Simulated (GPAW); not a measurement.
**Monolayer P: surface electronic structure**

Aim: the bands that angle-resolved photoemission would see on monolayer P, and the vacuum level.

Program: GPAW 26.7.0. Level of theory: DFT, PBEsol, PAW datasets of GPAW, plane waves, scalar-relativistic. Results are calculated unless marked as measured.

This is a report of a sequence of runs, with most program output left out.

### 1. The starting structure

It takes space group Cmce (No. 64, orthorhombic). Conventional cell: a = 3.316 Å, b = 10.484 Å, c = 4.379 Å, α = 90.00°, β = 90.00°, γ = 90.00°. P has 3 P at 2.22 to 2.24 Å nearest.

Structure file:

```
P
1.0
     1.65820   -5.24200    0.00000
     1.65820    5.24200    0.00000
     0.00000    0.00000    4.37930
P
4
Direct
  0.39838 0.60162 0.41932
  0.10162 0.89838 0.91932
  0.60162 0.39838 0.58068
  0.89838 0.10162 0.08068
```

### 2. The crystal that the slab is cut from

The crystal itself, as given and without relaxation, is the reference for what the surface changes.

The input, run.py:

```python
import json
import numpy as np
from ase import Atoms
from ase.parallel import paropen
from gpaw import GPAW, PW, FermiDirac, Mixer, MixerDif, setup_paths

setup_paths.insert(0, '.')
atoms = Atoms(['P', 'P', 'P', 'P'],
              cell=[[1.6582, -5.242, 0.0], [1.6582, 5.242, 0.0], [0.0, 0.0, 4.3793]],
              scaled_positions=[[0.39838, 0.60162, 0.41932], [0.10162, 0.89838, 0.91932], [0.60162, 0.39838, 0.58068], [0.89838, 0.10162, 0.08068]],
              pbc=(True, True, True))
params = dict(mode=PW(420),
              xc='PBEsol',
              kpts={'size': (8, 8, 6), 'gamma': True},
              occupations=FermiDirac(0.02),
              nbands=-4,
              maxiter=200,
              txt='gs.txt')
atoms.calc = calc = GPAW(**params)
atoms.get_potential_energy()
ef = calc.get_fermi_level()
nk, ns = len(calc.get_ibz_k_points()), calc.get_number_of_spins()
out = dict(free=atoms.get_potential_energy(force_consistent=True), ef=ef, nel=calc.get_number_of_electrons(), cell=atoms.cell[:], frac=atoms.get_scaled_positions(wrap=False),
           eig=[[calc.get_eigenvalues(k, s) for k in range(nk)] for s in range(ns)], forces=atoms.get_forces(apply_constraint=False))
with paropen('out.json', 'w') as f:
    json.dump(out, f, default=lambda a: a.tolist())
```

The run is started by

```console
gpaw-setup -f PBEsol P > setup.log
OMP_NUM_THREADS=1 mpirun -n 4 gpaw python run.py > run.log
```

It took 13 s on 4 MPI ranks of Intel Xeon Platinum 8488C (Sapphire Rapids), shared host.

This step gave:

```yaml
free_energy: -22.88 eV
fermi_energy: 6.632 eV
gap_on_the_k_mesh: 0.05228 eV
```

### 3. Relaxing the atoms

Levels and vacuum steps follow bond lengths, so the atoms are relaxed first.

The cell differs from the one that the last finished run ended in (a 5.498 → 4.379 Å, b 5.498 → 3.316 Å, c 4.379 → 17.131 Å, γ 144.9 → 90.0°).

The input, run.py:

```python
import json
import numpy as np
from ase import Atoms
from ase.parallel import paropen
from gpaw import GPAW, PW, FermiDirac, Mixer, MixerDif, setup_paths
from ase.constraints import FixAtoms
from ase.optimize import BFGS

setup_paths.insert(0, '.')
atoms = Atoms(['P', 'P', 'P', 'P'],
              cell=[[4.3793, 0.0, 0.0], [0.0, 3.3164, 0.0], [0.0, 0.0, 17.130768]],
              scaled_positions=[[0.41932, 0.0, 0.562191], [0.08068, 0.5, 0.562191], [0.91932, 0.5, 0.437809], [0.58068, 0.0, 0.437809]],
              pbc=(True, True, True))
params = dict(mode=PW(420),
              xc='PBEsol',
              kpts={'size': (6, 6, 1), 'gamma': True},
              occupations=FermiDirac(0.02),
              nbands=-8,
              maxiter=200,
              txt='gs.txt',
              mixer=Mixer(0.05, 8, 80))
atoms.calc = calc = GPAW(**params)
opt = BFGS(atoms, trajectory='relax.traj', logfile='relax.log')
done = opt.run(fmax=0.03, steps=45)
atoms.get_potential_energy()
ef = calc.get_fermi_level()
nk, ns = len(calc.get_ibz_k_points()), calc.get_number_of_spins()
out = dict(free=atoms.get_potential_energy(force_consistent=True), ef=ef, nel=calc.get_number_of_electrons(), cell=atoms.cell[:], frac=atoms.get_scaled_positions(wrap=False),
           eig=[[calc.get_eigenvalues(k, s) for k in range(nk)] for s in range(ns)], forces=atoms.get_forces(apply_constraint=False), done=bool(done))
out['v'] = calc.get_electrostatic_potential().mean(axis=(0, 1))
with paropen('out.json', 'w') as f:
    json.dump(out, f, default=lambda a: a.tolist())
```

Wall time 15 s (4 MPI ranks); 59 s of CPU time.

No atom moved by 0.005 Å in the relaxation.

A gap read on the k-mesh alone can miss the band edges.

Numbers from this step:

* free energy: -22.67 eV
* Fermi energy: -1.193 eV
* gap on the k-mesh: 0.6752 eV
* ionisation potential, upper face: 4.895 eV
* upper vacuum level less the lowest empty level (Kohn–Sham affinity): 4.220 eV
* ionisation potential, lower face: 4.895 eV

### 4. Layer-resolved bands, DOS and potential

The main run: bands along the zone's path, the DOS and the planar potential.

The input, run.py:

```python
import json
import numpy as np
from ase import Atoms
from ase.parallel import paropen
from gpaw import GPAW, PW, FermiDirac, Mixer, MixerDif, setup_paths

setup_paths.insert(0, '.')
atoms = Atoms(['P', 'P', 'P', 'P'],
              cell=[[4.3793, 0.0, 0.0], [0.0, 3.3164, 0.0], [0.0, 0.0, 17.130768]],
              scaled_positions=[[0.419407, 0.0, 0.561994], [0.080593, 0.5, 0.561994], [0.919407, 0.5, 0.438006], [0.580593, 0.0, 0.438006]],
              pbc=(True, True, True))
params = dict(mode=PW(420),
              xc='PBEsol',
              kpts={'size': (6, 8, 1), 'gamma': True},
              occupations=FermiDirac(0.02),
              nbands=-8,
              maxiter=200,
              txt='gs.txt',
              mixer=Mixer(0.05, 8, 80))
atoms.calc = calc = GPAW(**params)
atoms.get_potential_energy()
ef = calc.get_fermi_level()
nk, ns = len(calc.get_ibz_k_points()), calc.get_number_of_spins()
out = dict(free=atoms.get_potential_energy(force_consistent=True), ef=ef, nel=calc.get_number_of_electrons(), cell=atoms.cell[:], frac=atoms.get_scaled_positions(wrap=False),
           eig=[[calc.get_eigenvalues(k, s) for k in range(nk)] for s in range(ns)], forces=atoms.get_forces(apply_constraint=False))
out['v'] = calc.get_electrostatic_potential().mean(axis=(0, 1))
out['site_potential'] = calc.get_atomic_electrostatic_potentials()
dos = calc.dos(shift_fermi_level=False)
e = ef + np.arange(-30, 12, 0.05)
out['e'], out['dos'] = e - ef, dos.raw_dos(e, width=0.12)
kpts = [[0.5, 0.0, 0.0], [0.45, 0.0, 0.0], [0.4, 0.0, 0.0], [0.35, 0.0, 0.0], ..., [0.5, 0.035714, 0.0]]  # list cut here
bands = calc.fixed_density(kpts=kpts, symmetry='off', txt='bands.txt', convergence={'bands': -2})
out['band_e'] = [[bands.get_eigenvalues(k, s) for k in range(len(kpts))] for s in range(ns)]
bands.write('bands.gpw', mode='all')
with paropen('out.json', 'w') as f:
    json.dump(out, f, default=lambda a: a.tolist())
```

Run time: 23 s. Hardware: 4 MPI ranks; 90 s of CPU time.

This step gave:

| Item | Value |
| --- | --- |
| free energy | -22.68 eV |
| Fermi energy | -1.194 eV |
| gap on the k-mesh | 0.6754 eV |
| ionisation potential, upper face | 4.897 eV |
| upper vacuum level less the lowest empty level (Kohn–Sham affinity) | 4.222 eV |
| ionisation potential, lower face | 4.897 eV |

A(k,E), total over k along the path and E. Zero: valence-band maximum.

Values in eV⁻¹, 12 rows by 16 columns, each cell a mean:
```
2.4 1.3 1.1 1.4 1.3 0.8 1.2 1.3 2.1 2.2 1.2 0.3 1.9 2.4 2.6 2.3
1.9 2.1 1.2 0.7 1.1 0.4 1.9 1.4 1.6 1.0 1.9 1.9 0.5 0.2 1.2 2.0
0.3 0.9 1.8 1.3 0.8 1.7 1.4 2.7 2.1 1.2 0.1 0.1 0.0 0.0 0.1 0.2
0.1 0.2 0.2 1.5 1.1 0.2 0.3 0.1 0.2 0.1 0.0 0.0 0.0 0.0 0.1 0.1
1.1 0.9 1.1 0.3 0.4 1.0 0.6 0.1 0.1 0.1 0.1 0.1 0.1 0.1 1.4 1.6
0.9 0.9 1.6 1.3 0.9 1.0 1.2 0.9 1.3 2.0 1.9 1.9 1.9 1.9 0.8 0.5
2.2 1.7 0.6 0.9 1.2 0.5 1.3 2.4 1.5 0.1 0.1 0.1 0.2 0.4 0.3 1.2
2.0 1.7 1.1 0.8 0.2 0.7 0.9 0.9 1.4 1.1 0.1 0.1 1.2 1.8 2.2 2.9
0.2 1.0 1.9 1.5 1.9 1.1 0.5 0.5 0.3 1.0 1.4 0.9 0.9 0.1 1.1 0.1
0.0 0.1 0.2 1.0 1.4 2.2 1.9 1.7 1.8 2.0 2.6 2.8 0.2 0.9 0.7 0.0
0.0 0.0 0.7 1.0 0.8 0.8 0.2 0.1 0.1 0.1 0.2 0.4 1.8 1.2 0.0 0.0
0.0 0.5 0.3 0.0 0.0 0.2 0.5 0.0 0.0 0.0 0.0 0.0 0.1 0.0 0.0 0.0
```
Columns: k along the path (Å⁻¹) from 0 to 3.33; rows upwards: E (eV) from -7.36 to 3.46.

A(k,E), top over k along the path and E. Zero: valence-band maximum.

Ten even steps from '0' (0.00 eV⁻¹) to '9' (0.85 eV⁻¹), each cell a mean:
```
630011111011105874220001325965
033000111002141034411148543210
112211001001321120378840000141
455620010104422301200000000014
000153200251035422000000000000
000003444201100010000000000000
000000221000000000000000000000
012003334420000000000000000000
100231000024000000000000000331
200330000001410002456631024112
013214322332242376533368730000
023101221000236500000000000000
441000001112223300000000033113
721100000010011141000000545899
142111100001100004100003000110
003332111110000000320031000100
000013344200122210033310001000
000000000333210013335500011000
000001233320000000000032220000
000012100010000000000001100000
000110000001000000000000000000
000100000000000000000000000000
```
Columns: k along the path (Å⁻¹) from 0 to 3.33; rows upwards: E (eV) from -7.36 to 3.46.

A(k,E), middle over k along the path and E. Zero: valence-band maximum.

Ten even steps from '0' (0.00 eV⁻¹) to '9' (1.19 eV⁻¹), each cell a mean:
```
631233332131102333250001312345
023101133003120033411136677410
101221104102211120577630001341
345520020302432303400000000013
000144310151156556000000000000
000001221103210120000000000000
000000110000000000000000000000
022002222310000000000000000000
310120000012000000000000000563
500210000001210001223320024225
122212111112232253211134420000
034110110000135400000000000000
664000001111125400000000022126
524410000000131151000001544597
121343320002300004200004000310
002241022241000000320041000300
000014446400357840034410004000
000000000377642268767700022000
000001334421100000110153340000
000022100010000000000002300000
000110000000000000000000000000
000100000000000000000000000000
```
Columns: k along the path (Å⁻¹) from 0 to 3.33; rows upwards: E (eV) from -7.36 to 3.46.

Peaks of A(k,E) at the labelled points: for each region the eleven nearest the zero at most, each over 6 % of that point's highest, and the highest may be left out; weight and spread sum the levels within three half widths or 0.3 eV, so near peaks share levels. Peaks of the spectral function, the first 40 of 72 rows:

```csv
point,weight on,E (eV),A (1/eV),weight near the peak,rms spread of levels (eV)
X,total,-3.16,8.065,2,0
X,total,-2.68,8.186,2,0
X,total,-1.02,7.954,2,0
X,total,1.94,8.01,2,0
X,total,3.28,8.533,4,0.145
X,top,-3.16,1.841,0.466,0
X,top,-2.68,0.529,0.12,0
X,top,-1.02,0.716,0.18,0
X,top,1.94,1.122,0.28,0
X,top,3.28,0.779,0.647,0.126
X,middle,-3.16,1.85,0.46,0
X,middle,-2.68,1.719,0.419,0
X,middle,-1.02,2.573,0.648,0
X,middle,1.94,1.118,0.278,0
X,middle,3.28,1.561,0.643,0.144
Γ,total,-5.86,3.972,1,0
Γ,total,-4.8,4.223,1,0
Γ,total,-4.46,4.209,1,0
Γ,total,-3.64,4.015,1,0
Γ,total,-1.9,6.676,2,0.036
Γ,total,0,4.074,1,0
Γ,total,0.68,4.112,1,0
Γ,total,1.34,4.087,1,0
Γ,total,2.54,4.018,1,0
Γ,total,3.4,4.077,1,0
Γ,top,-5.86,0.745,0.188,0
Γ,top,-4.8,0.412,0.095,0
Γ,top,-4.46,0.608,0.148,0
Γ,top,-3.64,0.213,0.051,0
Γ,top,-1.92,0.875,0.252,0.034
Γ,top,0,0.899,0.221,0
Γ,top,0.68,1.034,0.255,0
Γ,top,1.34,0.439,0.105,0
Γ,top,2.54,0.399,0.099,0
Γ,top,3.4,0.191,0.043,0
Γ,middle,-5.86,1.252,0.317,0
Γ,middle,-4.8,1.249,0.308,0
Γ,middle,-4.46,0.328,0.063,0
Γ,middle,-3.64,1.03,0.259,0
Γ,middle,-1.88,0.656,0.195,0.035
```

From the valence-band maximum. Planar mean, electrostatic potential against z:

```csv
z (Å),"planar mean, electrostatic potential (eV)"
0.0,4.90
0.5,4.90
1.0,4.90
1.5,4.90
2.0,4.90
2.5,4.90
3.0,4.90
3.5,4.90
4.0,4.90
4.5,4.89
5.0,4.87
5.5,4.75
6.0,4.23
6.5,1.85
7.0,-7.17
7.5,-20.4
8.0,-8.23
8.5,-0.494
9.0,-4.91
9.5,-19.1
10.0,-11.4
10.5,0.449
11.0,3.91
11.5,4.68
12.0,4.85
12.5,4.89
13.0,4.90
13.5,4.90
14.0,4.90
14.5,4.90
15.0,4.90
15.5,4.90
16.0,4.90
16.5,4.90
17.0,4.90
```

The DOS has structure finer than the step of the table below, so its rows give means over 0.5 eV, whole bins alone (the curve runs from -16.5 to 4.59 eV). Peaks (eV: height): -9.21: 3.84, -3.41: 4.37, 2.49: 4.66, 2.89: 4.02, 3.19: 3.72, 3.69: 4.06, 4.49: 4.16.

DOS against E, zero at the valence-band maximum; means over each step:

```csv
E (eV),DOS (states/eV/cell)
-16.0,0
-15.5,0.0586
-15.0,0.695
-14.5,0.938
-14.0,0.766
-13.5,0.905
-13.0,0.956
-12.5,1.75
-12.0,1.32
-11.5,0.407
-11.0,0.332
-10.5,0.365
-10.0,0.853
-9.5,1.72
-9.0,1.24
-8.5,1.12
-8.0,0.534
-7.5,0.792
-7.0,0.0398
-6.5,0.829
-6.0,1.64
-5.5,1.56
-5.0,2.66
-4.5,1.78
-4.0,1.82
-3.5,2.68
-3.0,2.50
-2.5,1.18
-2.0,2.46
-1.5,2.86
-1.0,2.22
-0.5,0.656
0.0,0.365
0.5,0.0958
1.0,0.857
1.5,2.22
2.0,2.29
2.5,3.87
3.0,3.39
3.5,2.93
4.0,1.73
```

Electrostatic potential energy averaged over the atom's compensation charge by atom:

```csv
atom,electrostatic potential energy averaged over the atom's compensation charge (eV)
P1,-116
P2,-116
P3,-116
P4,-116
```

States with weight above 0.08 nearest the zero at X of the zone, within the window kept, -7.4 to 3.6 eV (levels that the program groups as degenerate share a row):

```csv
E (eV),"weight, total","weight, top","weight, middle"
-3.17,2.00,0.47,0.46
-2.68,2.00,0.12,0.42
-1.02,2.00,0.18,0.65
1.94,2.00,0.28,0.28
3.28,2.00,0.16,0.37
3.57,2.00,0.49,0.27
```

States with weight above 0.08 nearest the zero at Γ of the zone, within the window kept, -7.4 to 3.6 eV (levels that the program groups as degenerate share a row):

```csv
E (eV),"weight, total","weight, top","weight, middle"
-4.80,1.00,0.10,0.31
-4.45,1.00,0.15,0.06
-3.63,1.00,0.05,0.26
-1.94,1.00,0.17,0.09
-1.87,1.00,0.08,0.11
0.00,1.00,0.22,0.25
0.68,1.00,0.26,0.14
1.34,1.00,0.10,0.24
2.55,1.00,0.10,0.17
3.40,1.00,0.04,0.30
```

States with weight above 0.08 nearest the zero at Y of the zone, within the window kept, -7.4 to 3.6 eV (levels that the program groups as degenerate share a row):

```csv
E (eV),"weight, total","weight, top","weight, middle"
-4.81,2.00,0.15,0.70
-2.76,2.00,0.20,0.43
-2.09,2.00,0.42,0.48
1.24,2.00,0.23,0.39
1.80,2.00,0.23,0.32
3.44,2.00,0.49,0.28
```

States with weight above 0.08 nearest the zero at S of the zone, within the window kept, -7.4 to 3.6 eV (levels that the program groups as degenerate share a row):

```csv
E (eV),"weight, total","weight, top","weight, middle"
-5.08,2.00,0.21,0.45
-5.01,2.00,0.22,0.40
-1.38,2.00,0.48,0.33
2.34,2.00,0.46,0.51
```

The largest force component on a free atom is 0.004 eV/Å, so the atoms are at rest for these settings too.

### 5. Results

| Property | Result |
| --- | --- |
| ionisation potential | 4.90 eV |
| electron affinity (Kohn–Sham) | 4.22 eV |

**Reading.** The valence top of monolayer P lies 4.90 eV below the vacuum and the lowest empty level 4.22 eV. The gap on the path is nearly direct (the least direct gap, at Γ, is within 0.03 eV). The scalar-relativistic gap is 0.62 eV wider than in the crystal as given, the usual direction, since the bands that disperse along the stacking narrow in few sheets; relaxation of the sheet may add to it. The in-plane lattice is the parent's, not this functional's own, and band edges are sensitive to such strain. The affinity uses the Kohn–Sham gap, which is too small, so the true affinity is lower and the true ionisation potential usually higher.

[Logs are printed without paths, hosts, clocks, repeated set-up lines and the standing remarks that a program may print on its own settings, such as how far it seeks lower states.]

[Hosts, paths, dates, database ids (printed as entryN), source tags and the programs' standing remarks are cut or masked in the printed files.]

[Maps of the electrostatic potential energy from the unnamed code leave out the sawtooth potential of an applied field or a dipole correction, so their vacuum need not be flat; work functions include it.]
